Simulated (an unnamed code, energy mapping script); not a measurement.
## MnS2 monolayer: energy mapping under PBE+U (3.4 eV)

How strongly do the moments of MnS2 monolayer couple under PBE+U (3.4 eV)? The plan is to run several orders and fit a Heisenberg model.

Method: PBE with U = 3.4 eV on Mn d, ortho-atomic projectors; plane waves, U on orthogonalised atomic orbitals unless named otherwise, collinear spin, no spin–orbit coupling, in the unnamed code.

### 1. Set-up

The cell holds 3 atoms: 1 Mn and 2 S. Its edges and angles: a = 3.362 Å, b = 3.362 Å, c = 17.614 Å, α = 90.0°, β = 90.0°, γ = 120.0°. It derives from MnS2. one layer cut from the bulk crystal, unrelaxed, 15 A of vacuum. Vacuum lies along c.

The cell comes from a database of computed structures, and need not be the one that the compound takes in experiment.

A Hubbard U penalises fractional filling of the shell. It raises the cost of virtual hops to the neighbours, so couplings that rest on such hops usually weaken.

### 2. A first run with parallel moments

One run in the crystal's own cell, under LDA with U = 4.2 eV on Mn d, ortho-atomic projectors, shows which elements keep a moment. Transition or f elements with 0.3 μB or more enter the spin model; moments induced on other atoms do not.

Input file input.yaml:

```yaml
crystal:
  lattice:
    - [3.362157862, 0.0, 0.0]
    - [-1.681078931, 2.91171412, 0.0]
    - [0.0, 0.0, 17.614128]
  atoms:
    - { symbol: Mn, position: [0.0, 0.0, 0.5], spin: 4.5 }
    - { symbol: S, position: [0.333333333, 0.666666667, 0.574205] }
    - { symbol: S, position: [0.666666667, 0.333333333, 0.425795] }
magnetization:
  spin_polarized: true
kpoints:
  mp_grid: { grid: [9, 9, 1] }
hamiltonian:
  xc: lda
  hubbard:
    sites: [{ species: Mn, l: d, u_eff: 4.2 }]
    projectors: ortho-atomic
scf:
  occupations: { method: fermi_dirac, width: 0.05 }
output:
  eigenvalues: true
```

Started as:

```console
> dft run input.yaml --threads 4 --pin off --max-ram 8192MiB --backend cpu --events-out ev --progress --plain --runs-dir out
```

Numbers of over 12 decimals in the logs are rounded to 6 here.

Log:

```text
Engine: dft, aarch64-unknown-linux-gnu
Pseudopotentials: kind: paw
Pseudopotential: Mn, paw, valence charge 15, recommended cutoff 420 eV (normal), Mn.paw
Pseudopotential: S, paw, valence charge 6, recommended cutoff 420 eV (normal), S.paw
Functional definition: SPW92
  exchange = slater_x
  correlation = pw_c
Crystal: 3 atoms, lattice volume = 172.436 Å³
Basis set: ecut = 420 eV, 3383 PW (Γ)
Bands: 20, of which v1, the nominal top of the filled ones, is band 14 counted from 1 (13 counted from 0)
Symmetry: 12 space group operations
Space group: P-3m1 (ITA 164), of the structure as read, at distance tolerance 5.6e-5 Å
Magnetic group: BNS 164.85 (UNI 1315), of the structure as read, at distance tolerance 5.6e-5 Å
k-points: 12 of 81
Non-local potential: Mn, projectors of the file, l = 0: 3, l = 1: 2, l = 2: 3, l = 3: 1
Non-local potential: S, projectors of the file, l = 0: 2, l = 1: 2, l = 2: 2
PAW form: soft (Blöchl's): semilocal exchange-correlation on the pseudo side does not see the compensation charge
PAW frozen core: Mn, regenerated for the run's functional, and the local potential with it (the file was generated under x = pbe(κ = 0.804, μ = 0.219515), c = pbe(β = 0.066725))
PAW frozen core: S, regenerated for the run's functional, and the local potential with it (the file was generated under x = pbe(κ = 0.804, μ = 0.219515), c = pbe(β = 0.066725))
PAW one-centre angular grid: Mn, 590 points (default); XC on 64 Gauss nodes
PAW one-centre angular grid: S, 110 points (default); XC on 64 Gauss nodes
Initial density: superposition of atomic densities (neutral atoms: chi_scale 0, normalization atom)
Starting moments: Σ|m| = 4.5 μB on 1 of 3 sites
Initial wavefunctions: pseudopotential atomic-orbital guess
Functional: x = slater, c = lda
SCF iter   1: F=—  HF=-5578.572238 eV  |F-HF|=—  |Δ(HF+E_count)|=         —  Δρ=2.23e-2 (↑2.23e-2 ↓1.89e-2)  dr2=8.64e-1  dr2_m=5.02e-1  M=3.054 μB ∫|m|=4.653 μB  β_m=0.30  ethr=3.10e-3  ⟨swp⟩=10.0  Hψ=3273  notcnv=0
preconditioner: auto → none  [insulator: Δε(μ)=0.117 eV  Ē_g=10.265 eV  σ=0.050 eV  W_gap=0.52  n_scr=10 (ndim 8)  ℏωp=12.3 eV  f_vac=0.643  D(μ)=0.71/eV (n_scr^D=4)  ε∞_Penn≈2.4]
SCF iter   2: F=—  HF=-5578.694832 eV  |F-HF|=—  |Δ(HF+E_count)|=   1.23e-1  Δρ=1.46e-2 (↑1.10e-2 ↓1.46e-2)  dr2=1.79e-1  dr2_m=2.20e-1  M=3.052 μB ∫|m|=4.635 μB  β_m=0.30  ethr=3.10e-3  ⟨swp⟩=2.6  Hψ=942  notcnv=0  defer=31
SCF iter   3: F=—  HF=-5578.853592 eV  |F-HF|=—  |Δ(HF+E_count)|=   1.59e-1  Δρ=1.27e-2 (↑1.27e-2 ↓9.34e-3)  dr2=1.16e-1  dr2_m=1.66e-1  M=3.030 μB ∫|m|=4.590 μB  β_m=0.30  ethr=6.63e-4  ⟨swp⟩=2.9  Hψ=801  notcnv=0  defer=37
[...]
spin-set hold released at iteration 11 (site moments contracting): the magnetisation degrees of freedom join the quasi-Newton model from the next iteration; the mixer history was flushed
[...]
SCF 1 converged in 20 iterations: F = -5579.080745 eV  dr2 = 2.99e-11
[...]
Symmetry: 4 space group operations
k-points: 25 of 81
[...]
Starting moments: Σ|m| = 4.5 μB on 1 of 3 sites; this step starts from the density that it was given
[...]
SCF 2 converged in 5 iterations: F = -5579.080745 eV  dr2 = 1.77e-8
[...]
SCF 3 converged in 6 iterations: F = -5579.080745 eV  dr2 = 6.39e-9
an SCF from another whole filling of 1 corrected shell (2 electrons), with 8 of the crystal's symmetry operations given up (25 k-points in place of 12), reached no lower state that the run goes on to. This is no proof of a minimum. Whole fillings of corrected shells: 2 of 2 tried, 0 with no close
SCF converged after 20 iterations
an eigenvalue changed by more than its tolerance at an iteration that met the thresholds in force, so the SCF went on 1 time: the last check found none over its tolerance
Magnetization: 3.0013 μB (15.0006 up, 11.9994 down)
Absolute magnetization: 4.2401 μB (∫|ρ↑−ρ↓|, with the PAW one-centre terms)
Spin contamination: 0.3889 ħ² per cell (⟨S²⟩ above its minimum at these occupations)
Per-site moments (μB) at R_I (Å): [(3.344778, 0.965323), (-0.224949, 0.965323), (-0.224949, 0.965323)]
Free energy (F): -5579.080745 eV
Harris-Foulkes:  -5579.080745 eV  (|F-HF|=2.09e-11)
Internal energy: -5579.076169 eV  (E = F + TS)
E sigma→0 (E₀):  -5579.078457 eV
Entropy (-TS):   -0.004576 eV (-1.525 meV/atom)
Fermi energy:    -1.530971 eV
--- Per-component energies (eV) ---
  E_band       = -595.985924
  E_kinetic    = 515.131594
  E_local      = -15320.519391  (includes V_loc(G=0)·N_el)
  E_nonlocal   = 306.747905
  E_hartree    = 7268.575819
  E_xc         = -304.261960
  E_vxc        = -319.256921  (∫ρ·V_xc dr)
  E_hubbard    = 2.171392  (on-site DFT+U / exact-exchange correction)
  E_vhub       = -7.195667  (the Hubbard potential's part of the band-sum identity)
  E_paw        = -2379.650884  (= ΣΔE_a)
  E_vpaw       = -308.044977  (= ΣTr[D̂ρ^β])
  E_aug_tail   = -0.000007  (compensation charges beyond the density's cutoff)
  E_ewald      = 4332.039016
  E_core_change = 0.690348  (= ΣΔE_core)
  E_smearing   = -0.004576  (= −TS)
  E_closure    = 0.000000  (closes the sum)
  Σ components = -5579.080745   (vs F -5579.080745, Δ=0.00e0)
--- Band table (eV; the first three rows and the last of 24) ---
  k-point 0 ↑: bands = [... 10 lower, -6.3358, -4.2851, -2.7465, -1.5223, -1.5223, 0.1253, 0.1253, 3.6293, ... 2 higher]
  k-point 1 ↑: bands = [... 10 lower, -6.3739, -4.3540, -2.5530, -2.1129, -1.6872, -0.5591, 0.0117, 3.8979, ... 2 higher]
  k-point 2 ↑: bands = [... 10 lower, -6.5134, -4.6137, -3.2333, -2.3820, -2.1909, -1.3984, -0.1380, 4.4372, ... 2 higher]
  k-point 11 ↓: bands = [... 10 lower, -3.8726, -3.8726, 0.6215, 0.9374, 0.9374, 1.2307, 1.2307, 5.5513, ... 2 higher]
Occupation matrices written to <dir>
```

The job ended after 20 s (4 threads of Arm Neoverse V2, shared host; peak memory 0.68 GiB).

Spin moment in the sphere by atom:

```tsv
atom	spin moment in the sphere (μB)
Mn1	3.34
S2	-0.22
S3	-0.22
```

The run ends ferromagnetic; Mn carries the moments.

### 3. A run to fix the orbital filling

A corrected shell can settle in several orbital fillings. One parallel run, with an occupation width a fifth wider than the orders use, therefore is to supply the occupation matrices. All orders start from them.

input.yaml, the sections that differ from step 2:

```yaml
kpoints:
  mp_grid: { grid: [12, 12, 1] }
hamiltonian:
  xc: pbe
  hubbard:
    sites: [{ species: Mn, l: d, u_eff: 3.4 }]
    projectors: ortho-atomic
scf:
  occupations: { method: fermi_dirac, width: 0.084 }
# crystal, magnetization, output: as in step 2
```

Log:

```text
[...]
Crystal: 3 atoms, lattice volume = 172.436 Å³
Basis set: ecut = 420 eV, 3383 PW (Γ)
Bands: 20, of which v1, the nominal top of the filled ones, is band 14 counted from 1 (13 counted from 0)
Symmetry: 12 space group operations
[...]
k-points: 19 of 144
[...]
Starting moments: Σ|m| = 4.5 μB on 1 of 3 sites
[...]
SCF iter   1: F=—  HF=-5701.888497 eV  |F-HF|=—  |Δ(HF+E_count)|=         —  Δρ=2.36e-2 (↑2.36e-2 ↓1.98e-2)  dr2=8.92e-1  dr2_m=5.62e-1  M=3.039 μB ∫|m|=4.585 μB  β_m=0.30  ethr=3.10e-3  ⟨swp⟩=9.4  Hψ=5028  notcnv=0
[...]
SCF iter  18: F=-5702.609839 eV  HF=-5702.609839 eV  |F-HF|=1.44e-8  |Δ(HF+E_count)|=   4.09e-7  Δρ=3.48e-6 (↑2.45e-6 ↓3.48e-6)  dr2=8.70e-9  dr2_m=1.20e-8  M=3.001 μB ∫|m|=4.125 μB  ethr=2.69e-10  ⟨swp⟩=3.8  Hψ=2394  notcnv=0
SCF 1 converged in 18 iterations: F = -5702.609839 eV  dr2 = 8.70e-9
[...]
SCF converged after 18 iterations
Magnetization: 3.0009 μB (15.0005 up, 11.9995 down)
Absolute magnetization: 4.1246 μB (∫|ρ↑−ρ↓|, with the PAW one-centre terms)
[...]
Per-site moments (μB) at R_I (Å): [(3.282142, 0.965323), (-0.202630, 0.965323), (-0.202630, 0.965323)]
Free energy (F): -5702.609839 eV
[...]
Internal energy: -5702.602591 eV  (E = F + TS)
E sigma→0 (E₀):  -5702.606215 eV
Entropy (-TS):   -0.007248 eV (-2.416 meV/atom)
Fermi energy:    -1.265903 eV
[...]
--- Band table (eV; the first three rows and the last of 38) ---
  k-point 0 ↑: bands = [... 10 lower, -5.8209, -4.0121, -2.4982, -1.3173, -1.3173, 0.4039, 0.4039, 3.7210, ... 2 higher]
  k-point 1 ↑: bands = [... 10 lower, -5.8476, -4.0544, -2.3802, -1.6649, -1.4062, -0.0009, 0.3357, 3.8669, ... 2 higher]
  k-point 2 ↑: bands = [... 10 lower, -5.9383, -4.2024, -2.4629, -2.1024, -1.6859, -0.7716, 0.2099, 4.2471, ... 2 higher]
  k-point 18 ↓: bands = [... 10 lower, -3.7445, -3.7445, 0.8034, 1.0344, 1.0344, 1.3590, 1.3590, 5.9260, ... 2 higher]
Occupation matrices written to <dir>
```

It took 2.9 s on 4 threads; peak memory 0.51 GiB.

Numbers from this step:

| Quantity | Value |
| --- | --- |
| final state | ferromagnetic |
| electrons in the corrected shells | 5.478 e |
| largest moment | 3.282 μB |

### 4. Run 1 (parallel; cell A, 6 atoms)

The parallel order is the zero of energy for this cell and mesh.

Input file input.yaml:

```yaml
crystal:
  lattice:
    - [3.362157862, 0.0, 0.0]
    - [-3.362157862, 5.82342824, 0.0]
    - [0.0, 0.0, 17.614128]
  atoms:
    - { symbol: Mn, position: [0.0, 0.0, 0.5], spin: 4.5 }
    - { symbol: Mn, position: [0.0, 0.5, 0.5], spin: 4.5 }
    - { symbol: S, position: [0.333333333, 0.333333334, 0.574205] }
    - { symbol: S, position: [0.333333333, 0.833333333, 0.574205] }
    - { symbol: S, position: [0.666666667, 0.166666666, 0.425795] }
    - { symbol: S, position: [0.666666667, 0.666666667, 0.425795] }
magnetization:
  spin_polarized: true
kpoints:
  mp_grid: { grid: [12, 6, 1] }
hamiltonian:
  xc: pbe
  hubbard:
    sites:
      - { species: Mn, l: d, u_eff: 3.4 }
      - { site: 0, l: d, u_eff: 3.4, starting_ns: [{ spin: up, occupation_matrix: mn1_major }, { spin: down, occupation_matrix: mn1_minor }] }
      - { site: 1, l: d, u_eff: 3.4, starting_ns: [{ spin: up, occupation_matrix: mn1_major }, { spin: down, occupation_matrix: mn1_minor }] }
    projectors: ortho-atomic
    occupation_matrices:
      mn1_major:
        matrix:
          - [0.991, 0.0, 0.0, 0.0, 0.0]
          - [0.0, 0.835, 0.0, 0.0, -0.107]
          - [0.0, 0.0, 0.835, -0.107, 0.0]
          - [0.0, 0.0, -0.107, 0.919, 0.0]
          - [0.0, -0.107, 0.0, 0.0, 0.919]
      mn1_minor:
        matrix:
          - [0.07, 0.0, 0.0, 0.0, 0.0]
          - [0.0, 0.277, 0.0, 0.0, 0.139]
          - [0.0, 0.0, 0.277, 0.139, 0.0]
          - [0.0, 0.0, 0.139, 0.178, 0.0]
          - [0.0, 0.139, 0.0, 0.0, 0.178]
scf:
  occupations: { method: fermi_dirac, width: 0.07 }
output:
  eigenvalues: true
  write_density: true
  write_potential: true
  elf: true
  volumetric_format: npy
```

Log:

```text
[...]
Crystal: 6 atoms, lattice volume = 344.872 Å³
Basis set: ecut = 420 eV, 6743 PW (Γ)
Bands: 38, of which v1, the nominal top of the filled ones, is band 27 counted from 1 (26 counted from 0)
Symmetry: 8 space group operations
[...]
k-points: 25 of 72
[...]
Starting moments: Σ|m| = 9 μB on 2 of 6 sites
[...]
SCF iter   1: F=—  HF=-11404.325830 eV  |F-HF|=—  |Δ(HF+E_count)|=         —  Δρ=2.86e-2 (↑2.86e-2 ↓2.26e-2)  dr2=1.73e0  dr2_m=1.73e0  M=6.031 μB ∫|m|=8.455 μB  β_m=0.30  ethr=3.10e-3  ⟨swp⟩=11.2  Hψ=10601  notcnv=0
[...]
SCF iter  15: F=-11405.217632 eV  HF=-11405.217632 eV  |F-HF|=7.96e-9  |Δ(HF+E_count)|=   4.19e-6  Δρ=1.84e-6 (↑1.70e-6 ↓1.84e-6)  dr2=1.11e-8  dr2_m=7.14e-9  M=6.001 μB ∫|m|=8.242 μB  ethr=1.36e-10  ⟨swp⟩=5.6  Hψ=6972  notcnv=0
SCF 1 converged in 15 iterations: F = -11405.217632 eV  dr2 = 1.11e-8
[...]
WARN: The output density's exchange-correlation potential varies sharply where the density is thin. Do not read a vacuum level from v_tot or v_xc, or from such a field of the output density. On a cell that repeats whose density bears no net charge and no dipole along the vacuum's axis use v_es (v_loc + v_h of the components); under efield.dipole_correction with no amplitude use v_es + v_field, which holds any externa [...]
SCF converged after 15 iterations
Magnetization: 6.0008 μB (30.0004 up, 23.9996 down)
Absolute magnetization: 8.2408 μB (∫|ρ↑−ρ↓|, with the PAW one-centre terms)
[...]
Per-site moments (μB) at R_I (Å): [(3.279686, 0.965323), (3.279686, 0.965323), (-0.201690, 0.965323), (-0.201690, 0.965323), (-0.201690, 0.965323), (-0.201690, 0.965323)]
Free energy (F): -11405.217632 eV
[...]
Internal energy: -11405.209126 eV  (E = F + TS)
E sigma→0 (E₀):  -11405.213379 eV
Entropy (-TS):   -0.008506 eV (-1.418 meV/atom)
Fermi energy:    -1.252913 eV
[...]
--- Specified on-site occupations, and those of the state reported ---
  electrons in the specified blocks: 10.9580 specified, 10.9550 found
  site 0 (l=d) ↑: largest change of an orbital's occupation 0.0011; electrons 4.4990 specified, 4.4969 found; spectral distance 0.0016
[...]
site 1 (l=d) ↓: largest change of an orbital's occupation 0.0006; electrons 0.9800 specified, 0.9805 found; spectral distance 0.0010
[...]
--- Band table (eV; the first three rows and the last of 50) ---
  k-point 0 ↑: bands = [... 23 lower, -4.4530, -4.0114, -3.3720, -3.2558, -2.4969, -1.3162, -1.3162, -0.2263, ... 7 higher]
  k-point 1 ↑: bands = [... 23 lower, -4.4802, -4.0537, -3.2232, -3.0733, -2.3789, -1.6638, -1.4051, -0.3381, ... 7 higher]
  k-point 2 ↑: bands = [... 23 lower, -4.2016, -3.9288, -2.8617, -2.6397, -2.4619, -2.1012, -1.6848, -0.7698, ... 7 higher]
  k-point 24 ↓: bands = [... 23 lower, -3.2235, 0.5756, 0.5756, 0.7690, 0.7690, 1.0995, 1.0995, 1.5251, ... 7 higher]
Occupation matrices written to <dir>
```

Elapsed: 18 s, on 4 threads; peak memory 1.3 GiB.

Spin moment in the sphere by atom:

```tsv
atom	spin moment in the sphere (μB)
Mn1	3.28
Mn2	3.28
S3	-0.20
S4	-0.20
S5	-0.20
S6	-0.20
```

The run ends ferromagnetic.

Spin density in the cb plane at fractional x = 0.000, with atoms of Mn within 0.2 Å of it.

Values in e/Å³, 9 rows by 16 columns, each cell a mean:
```
0.0 0.0 0.0 0.0 0.0 0.0 0.0 0.7 1.1 0.0 0.0 0.0 0.0 0.0 0.0 0.0
0.0 0.0 0.0 0.0 0.0 0.0 0.0 0.0 0.0 0.0 0.0 0.0 0.0 0.0 0.0 0.0
0.0 0.0 0.0 0.0 0.0 0.0 0.0 0.0 0.0 0.0 0.0 0.0 0.0 0.0 0.0 0.0
0.0 0.0 0.0 0.0 0.0 0.0 0.0 0.4 0.6 0.0 0.0 0.0 0.0 0.0 0.0 0.0
0.0 0.0 0.0 0.0 0.0 0.0 0.0 1.4 2.3 0.0 0.0 0.0 0.0 0.0 0.0 0.0
0.0 0.0 0.0 0.0 0.0 0.0 0.0 0.2 0.2 0.0 0.0 0.0 0.0 0.0 0.0 0.0
0.0 0.0 0.0 0.0 0.0 0.0 0.0 0.0 0.0 0.0 0.0 0.0 0.0 0.0 0.0 0.0
0.0 0.0 0.0 0.0 0.0 0.0 0.0 0.1 0.1 0.0 0.0 0.0 0.0 0.0 0.0 0.0
0.0 0.0 0.0 0.0 0.0 0.0 0.0 1.2 1.9 0.0 0.0 0.0 0.0 0.0 0.0 0.0
```
Columns run along c (17.6 Å), rows up along b (6.7 Å). Atoms in or near the plane, at fractional coordinates: Mn at (0.50, 0.00), Mn at (0.50, 0.50).

ELF in the cb plane at fractional x = 0.000, with atoms of Mn within 0.2 Å of it. It is the smooth field of the valence electrons, not physical close to the nuclei.

Ten even steps from '0' (0.00) to '9' (0.85), each cell a mean:
```
00000000000000000011378621100000000000000000
00000000000000001344233234421000000000000000
00000000000000135788521378764200000000000000
00000000000000247898732588986310000000000000
00000000000000147888632588875210000000000000
00000000000000013566422257642100000000000000
00000000000000000122256422210000000000000000
00000000000000000011499721000000000000000000
00000000000000000011378621100000000000000000
00000000000000001344233234421000000000000000
00000000000000135788521378764200000000000000
00000000000000247898732588986310000000000000
00000000000000147888632588875210000000000000
00000000000000013566422257642100000000000000
00000000000000000122256422210000000000000000
00000000000000000011499721000000000000000000
```
Columns run along c (17.6 Å), rows up along b (6.7 Å). Atoms in or near the plane, at fractional coordinates: Mn at (0.50, 0.00), Mn at (0.50, 0.50).

(Continued in part 2 of 3.)

[Logs and program files are shortened in this print: banners, set-up blocks, solver, clock and traceback lines can be left out without a mark of their own.]

[Logs are printed without paths, hosts, clocks, repeated set-up lines and the standing remarks that a program may print on its own settings, such as how far it seeks lower states.]

[Hosts, paths, dates, database ids (printed as entryN), source tags and the programs' standing remarks are cut or masked in the printed files.]

[Where a cell is said to come from a database of computed structures, the database is the Materials Project.]
